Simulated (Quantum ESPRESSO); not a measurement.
# The valence band of BaZrO3 as photoemission sees it, part 2 of 18

Aim: the valence spectrum of BaZrO3 from He I to hard X-rays, and which orbitals make each feature.

Quantum ESPRESSO 7.5; DFT, PBE, plane waves, ultrasoft GBRV pseudopotentials, scalar-relativistic (the session's first sound run).

So far. Step 2 (The base run: self-consistent run): At this level the gap is 3.24 eV on the k-mesh of the self-consistent run, which can miss the band edges.

### 3. The base run: levels for the DOS

The levels for the density of states are solved on the fixed potential, without another SCF cycle.

nscf.in reads:

```
&control
  calculation = 'nscf'
  prefix = 'pes'
  outdir = './tmp'
  pseudo_dir = './pp'
  verbosity = 'high'
/
&system
  ibrav = 0
  nat = 5
  ntyp = 3
  ecutwfc = 40.0
  ecutrho = 200.0
  occupations = 'smearing'
  nbnd = 34
  smearing = 'fd'
  degauss = 0.00147
/
&electrons
  conv_thr = 3e-08
  mixing_beta = 0.5
  electron_maxstep = 120
  diago_full_acc = .true.
/
ATOMIC_SPECIES
Ba 137.3270 ba_pbe_v1.uspp.F.UPF
Zr 91.2240 zr_pbe_v1.uspp.F.UPF
O 15.9990 o_pbe_v1.2.uspp.F.UPF
CELL_PARAMETERS angstrom
 4.191340000 0.000000000 0.000000000
 0.000000000 4.191340000 0.000000000
 0.000000000 0.000000000 4.191340000
ATOMIC_POSITIONS crystal
Ba 0.000000000 0.000000000 0.000000000
Zr 0.500000000 0.500000000 0.500000000
O 0.500000000 0.500000000 0.000000000
O 0.500000000 0.000000000 0.500000000
O 0.000000000 0.500000000 0.500000000
K_POINTS automatic
10 10 10 0 0 0
```

Run with:

```
> OMP_NUM_THREADS=1 mpirun -n 4 pw.x -nk 4 -in nscf.in > nscf.out
```

Output:

```text
[banner, memory and clock lines left out]
Program PWSCF v.7.5 starts

          URL

     Atomic positions and unit cell read from directory:
     ./tmp/pes.save/

     Message from routine setup:
     using ibrav=0 with symmetry is DISCOURAGED, use correct ibrav instead

     G-vector sticks info

     bravais-lattice index     =            0
     lattice parameter (alat)  =       7.9205  a.u.
     unit-cell volume          =     496.8843 (a.u.)^3
     number of atoms/cell      =            5
     number of atomic types    =            3
     number of electrons       =        40.00
     number of Kohn-Sham states=           34
     kinetic-energy cutoff     =      40.0000  Ry
     charge density cutoff     =     200.0000  Ry
     Exchange-correlation= SLA  PW   PBE  PBE
                           (   1   4   3   4   0   0   0)

     celldm(1)=   7.920485  celldm(2)=   0.000000  celldm(3)=   0.000000
     celldm(4)=   0.000000  celldm(5)=   0.000000  celldm(6)=   0.000000

     crystal axes: (cart. coord. in units of alat)
               a(1) = (   1.000000   0.000000   0.000000 )
               a(2) = (   0.000000   1.000000   0.000000 )
               a(3) = (   0.000000   0.000000   1.000000 )

     reciprocal axes: (cart. coord. in units 2 pi/alat)
               b(1) = (  1.000000  0.000000  0.000000 )
               b(2) = (  0.000000  1.000000  0.000000 )
               b(3) = (  0.000000  0.000000  1.000000 )

     PseudoPot. # 1 for Ba read from file:
     ./pp/ba_pbe_v1.uspp.F.UPF
     Pseudo is Ultrasoft + core correction, Zval = 10.0
     Generated by new atomic code, or converted to UPF format
     Using radial grid of  907 points,  7 beta functions with:
                l(1) =   0
                l(2) =   0
                l(3) =   1
                l(4) =   1
                l(5) =   2
                l(6) =   2
                l(7) =   3
     Q(r) pseudized with  6 coefficients,  rinner =    1.700   1.700   1.700
                                                       1.700   1.700   1.700
                                                       1.700

     PseudoPot. # 2 for Zr read from file:
     ./pp/zr_pbe_v1.uspp.F.UPF
     Pseudo is Ultrasoft + core correction, Zval = 12.0
     Generated by new atomic code, or converted to UPF format
     Using radial grid of  887 points,  6 beta functions with:
                l(1) =   0
                l(2) =   0
                l(3) =   1
                l(4) =   1
                l(5) =   2
                l(6) =   2
     Q(r) pseudized with  6 coefficients,  rinner =    1.200   1.200   1.200
                                                       1.200   1.200

     PseudoPot. # 3 for O  read from file:
     ./pp/o_pbe_v1.2.uspp.F.UPF
     Pseudo is Ultrasoft + core correction, Zval =  6.0
     Generated by new atomic code, or converted to UPF format
     Using radial grid of  737 points,  5 beta functions with:
                l(1) =   0
                l(2) =   0
                l(3) =   1
                l(4) =   1
                l(5) =   2
     Q(r) pseudized with  8 coefficients,  rinner =    0.900   0.900   0.900
                                                       0.900   0.900

     atomic species   valence    mass     pseudopotential
     Ba               10.00   137.32700     Ba( 1.00)
     Zr               12.00    91.22400     Zr( 1.00)
     O                 6.00    15.99900     O ( 1.00)

     48 Sym. Ops., with inversion, found

                                    s                        frac. trans.

      isym =  1     identity

 cryst.   s( 1) = (     1          0          0      )
                  (     0          1          0      )
                  (     0          0          1      )

 cart.    s( 1) = (  1.0000000  0.0000000  0.0000000 )
                  (  0.0000000  1.0000000  0.0000000 )
                  (  0.0000000  0.0000000  1.0000000 )

      isym =  2     180 deg rotation - cart. axis [0,0,1]

 cryst.   s( 2) = (    -1          0          0      )
                  (     0         -1          0      )
                  (     0          0          1      )

 cart.    s( 2) = ( -1.0000000  0.0000000  0.0000000 )
                  (  0.0000000 -1.0000000  0.0000000 )
                  (  0.0000000  0.0000000  1.0000000 )

      isym =  3     180 deg rotation - cart. axis [0,1,0]

 cryst.   s( 3) = (    -1          0          0      )
                  (     0          1          0      )
                  (     0          0         -1      )

 cart.    s( 3) = ( -1.0000000  0.0000000  0.0000000 )
                  (  0.0000000  1.0000000  0.0000000 )
                  (  0.0000000  0.0000000 -1.0000000 )

      isym =  4     180 deg rotation - cart. axis [1,0,0]

 cryst.   s( 4) = (     1          0          0      )
                  (     0         -1          0      )
                  (     0          0         -1      )

 cart.    s( 4) = (  1.0000000  0.0000000  0.0000000 )
                  (  0.0000000 -1.0000000  0.0000000 )
                  (  0.0000000  0.0000000 -1.0000000 )

      isym =  5     180 deg rotation - cart. axis [1,1,0]

 cryst.   s( 5) = (     0          1          0      )
[...]
cart.    s( 5) = (  0.0000000  1.0000000  0.0000000 )
[...]
isym =  6     180 deg rotation - cart. axis [1,-1,0]

 cryst.   s( 6) = (     0         -1          0      )
[...]
cart.    s( 6) = (  0.0000000 -1.0000000  0.0000000 )
[...]
isym =  7      90 deg rotation - cart. axis [0,0,-1]

 cryst.   s( 7) = (     0         -1          0      )
[...]
cart.    s( 7) = (  0.0000000  1.0000000  0.0000000 )
[...]
isym =  8      90 deg rotation - cart. axis [0,0,1]

 cryst.   s( 8) = (     0          1          0      )
[...]
cart.    s( 8) = (  0.0000000 -1.0000000  0.0000000 )
[...]
isym =  9     180 deg rotation - cart. axis [1,0,1]

 cryst.   s( 9) = (     0          0          1      )
[...]
cart.    s( 9) = (  0.0000000  0.0000000  1.0000000 )
[...]
isym = 10     180 deg rotation - cart. axis [-1,0,1]

 cryst.   s(10) = (     0          0         -1      )
[...]
cart.    s(10) = (  0.0000000  0.0000000 -1.0000000 )
[...]
isym = 11      90 deg rotation - cart. axis [0,1,0]

 cryst.   s(11) = (     0          0         -1      )
[...]
cart.    s(11) = (  0.0000000  0.0000000  1.0000000 )
[...]
isym = 12      90 deg rotation - cart. axis [0,-1,0]

[...]
Computing kpt #:     6  of    14 on this pool

     Computing kpt #:     7  of    14 on this pool

     Computing kpt #:     8  of    14 on this pool

     Computing kpt #:     9  of    14 on this pool

     Computing kpt #:    10  of    14 on this pool

     Computing kpt #:    11  of    14 on this pool

     Computing kpt #:    12  of    14 on this pool

     Computing kpt #:    13  of    14 on this pool

     Computing kpt #:    14  of    14 on this pool

     ethr =  7.50E-11,  avg # of iterations = 46.2

     End of band structure calculation

          k = 0.0000 0.0000 0.0000 (  2103 PWs)   bands (ev):

   -37.0619 -15.2507 -15.2272 -15.2272 -15.2272  -6.3684  -6.0875  -6.0875
    -0.3952  -0.3952  -0.3952   8.5080   8.5080   8.5080   8.9504   8.9504
     8.9504   9.7357   9.7357   9.7357  13.1770  13.1770  13.1770  14.6855
    14.6855  15.9217  17.4255  17.4255  18.5214  18.5214  18.5214  20.4763
    20.8340  20.8340

     occupation numbers
     1.0000   1.0000   1.0000   1.0000   1.0000   1.0000   1.0000   1.0000
     1.0000   1.0000   1.0000   1.0000   1.0000   1.0000   1.0000   1.0000
     1.0000   1.0000   1.0000   1.0000   0.0000   0.0000   0.0000   0.0000
     0.0000   0.0000   0.0000   0.0000   0.0000   0.0000   0.0000   0.0000
     0.0000   0.0000

          k = 0.0000 0.0000 0.1000 (  2108 PWs)   bands (ev):

   -37.0617 -15.3215 -15.2266 -15.2266 -15.1747  -6.3610  -6.0852  -6.0280
    -0.3886  -0.3886  -0.3758   8.3519   8.4749   8.4749   8.8542   8.8542
     8.8771   9.4547   9.6985   9.6985  13.2084  13.4088  13.4088  14.8439
    14.8479  16.1437  17.4258  17.7531  18.3888  18.5630  18.5630  20.5442
    20.7643  20.8490

     occupation numbers
     1.0000   1.0000   1.0000   1.0000   1.0000   1.0000   1.0000   1.0000
     1.0000   1.0000   1.0000   1.0000   1.0000   1.0000   1.0000   1.0000
     1.0000   1.0000   1.0000   1.0000   0.0000   0.0000   0.0000   0.0000
     0.0000   0.0000   0.0000   0.0000   0.0000   0.0000   0.0000   0.0000
     0.0000   0.0000

          k = 0.0000 0.0000 0.2000 (  2120 PWs)   bands (ev):

[...]
20.6882  20.8170

     occupation numbers
[...]
0.0000   0.0000

          k = 0.0000 0.0000 0.3000 (  2112 PWs)   bands (ev):

[...]
20.6371  20.8237

     occupation numbers
[...]
0.0000   0.0000

          k = 0.0000 0.0000 0.4000 (  2124 PWs)   bands (ev):

[...]
20.6142  20.8893

     occupation numbers
[...]
0.0000   0.0000

          k = 0.0000 0.0000-0.5000 (  2104 PWs)   bands (ev):

[...]
20.8752  20.8752

     occupation numbers
[...]
0.0000   0.0000

          k = 0.0000 0.1000 0.1000 (  2109 PWs)   bands (ev):

[...]
20.7753  20.7794

     occupation numbers
[...]
0.0000   0.0000

          k = 0.0000 0.1000 0.2000 (  2117 PWs)   bands (ev):

[...]
occupation numbers
[...]
k = 0.0000 0.1000 0.3000 (  2107 PWs)   bands (ev):

[...]
occupation numbers
[...]
k = 0.0000 0.1000 0.4000 (  2111 PWs)   bands (ev):

[...]
occupation numbers
[...]
k = 0.0000 0.1000-0.5000 (  2110 PWs)   bands (ev):

[...]
occupation numbers
[...]
k = 0.0000 0.2000 0.2000 (  2111 PWs)   bands (ev):

[...]
occupation numbers
[...]
k = 0.0000 0.2000 0.3000 (  2121 PWs)   bands (ev):

[...]
occupation numbers
[...]
k = 0.0000 0.2000 0.4000 (  2113 PWs)   bands (ev):

[...]
occupation numbers
[...]
k = 0.0000 0.2000-0.5000 (  2122 PWs)   bands (ev):

[...]
occupation numbers
[...]
k = 0.0000 0.3000 0.3000 (  2121 PWs)   bands (ev):

[...]
occupation numbers
[...]
k = 0.0000 0.3000 0.4000 (  2125 PWs)   bands (ev):

[...]
k = 0.0000 0.3000-0.5000 (  2126 PWs)   bands (ev):

[...]
k = 0.0000 0.4000 0.4000 (  2116 PWs)   bands (ev):

[...]
k = 0.0000 0.4000-0.5000 (  2128 PWs)   bands (ev):

[...]
k = 0.0000-0.5000-0.5000 (  2160 PWs)   bands (ev):

[...]
k = 0.1000 0.1000 0.1000 (  2103 PWs)   bands (ev):

[...]
k = 0.1000 0.1000-0.5000 (  2130 PWs)   bands (ev):

[...]
k = 0.1000 0.2000-0.5000 (  2120 PWs)   bands (ev):

[...]
k = 0.1000 0.3000-0.5000 (  2132 PWs)   bands (ev):

[...]
k = 0.1000 0.4000-0.5000 (  2124 PWs)   bands (ev):

[...]
k = 0.1000-0.5000-0.5000 (  2124 PWs)   bands (ev):

[...]
k = 0.2000 0.2000 0.4000 (  2138 PWs)   bands (ev):

[...]
k = 0.2000 0.2000-0.5000 (  2130 PWs)   bands (ev):

[...]
k = 0.2000 0.3000 0.3000 (  2126 PWs)   bands (ev):

[...]
k = 0.2000 0.3000 0.4000 (  2127 PWs)   bands (ev):

[...]
k = 0.2000 0.3000-0.5000 (  2126 PWs)   bands (ev):

[...]
k = 0.2000 0.4000 0.4000 (  2132 PWs)   bands (ev):

[...]
k = 0.2000 0.4000-0.5000 (  2118 PWs)   bands (ev):

[...]
k = 0.2000-0.5000-0.5000 (  2132 PWs)   bands (ev):

[...]
k = 0.3000 0.3000 0.3000 (  2133 PWs)   bands (ev):

[...]
k = 0.3000 0.3000 0.4000 (  2134 PWs)   bands (ev):

[...]
k = 0.3000 0.3000-0.5000 (  2128 PWs)   bands (ev):

[...]
occupation numbers
[...]
k = 0.3000 0.4000 0.4000 (  2135 PWs)   bands (ev):

[...]
occupation numbers
[...]
k = 0.3000 0.4000-0.5000 (  2138 PWs)   bands (ev):

[...]
occupation numbers
[...]
k = 0.3000-0.5000-0.5000 (  2132 PWs)   bands (ev):

[...]
occupation numbers
[...]
k = 0.4000 0.4000 0.4000 (  2146 PWs)   bands (ev):

[...]
21.0365  21.0365

     occupation numbers
[...]
0.0000   0.0000

          k = 0.4000 0.4000-0.5000 (  2134 PWs)   bands (ev):

[...]
21.0553  21.0756

     occupation numbers
[...]
0.0000   0.0000

          k = 0.4000-0.5000-0.5000 (  2144 PWs)   bands (ev):

[...]
20.9966  21.0956

     occupation numbers
[...]
0.0000   0.0000

          k =-0.5000-0.5000-0.5000 (  2176 PWs)   bands (ev):

   -37.0535 -15.4555 -15.4555 -15.4555 -15.1200  -5.1535  -5.1535  -5.1535
    -0.8876  -0.8876  -0.8876   6.2277   6.2277   6.4713   7.4375   7.4375
     7.4375   9.9420   9.9420   9.9420  16.0092  16.0092  16.0092  16.9389
    16.9389  16.9389  19.1903  19.1903  20.1894  20.1894  20.1894  20.3581
    20.6398  21.1179

     occupation numbers
     1.0000   1.0000   1.0000   1.0000   1.0000   1.0000   1.0000   1.0000
     1.0000   1.0000   1.0000   1.0000   1.0000   1.0000   1.0000   1.0000
     1.0000   1.0000   1.0000   1.0000   0.0000   0.0000   0.0000   0.0000
     0.0000   0.0000   0.0000   0.0000   0.0000   0.0000   0.0000   0.0000
     0.0000   0.0000

     the Fermi energy is    10.3342 ev
     (compare with:    10.4696 eV, computed in scf)

     XML data file, pseudopotentials, collected wavefunctions

                                        0.00s GPU  (     695 calls)
```

Wall time 11 s (4 MPI ranks of Intel Xeon at 2.80GHz (Skylake/Cascade Lake), shared host); 45 s of CPU time.

Numbers from this step:

* Fermi energy: 10.33 eV

[end of part 2 of 18]

[Logs are printed without paths, hosts, clocks, repeated set-up lines and the standing remarks that a program may print on its own settings, such as how far it seeks lower states.]

[Hosts, paths, dates, database ids (printed as entryN), source tags and the programs' standing remarks are cut or masked in the printed files.]

[Maps of the electrostatic potential energy from the unnamed code leave out the sawtooth potential of an applied field or a dipole correction, so their vacuum need not be flat; work functions include it.]

[Peak lists hold at most the 14 tallest peaks of each spectrum; further lines can be left out.]
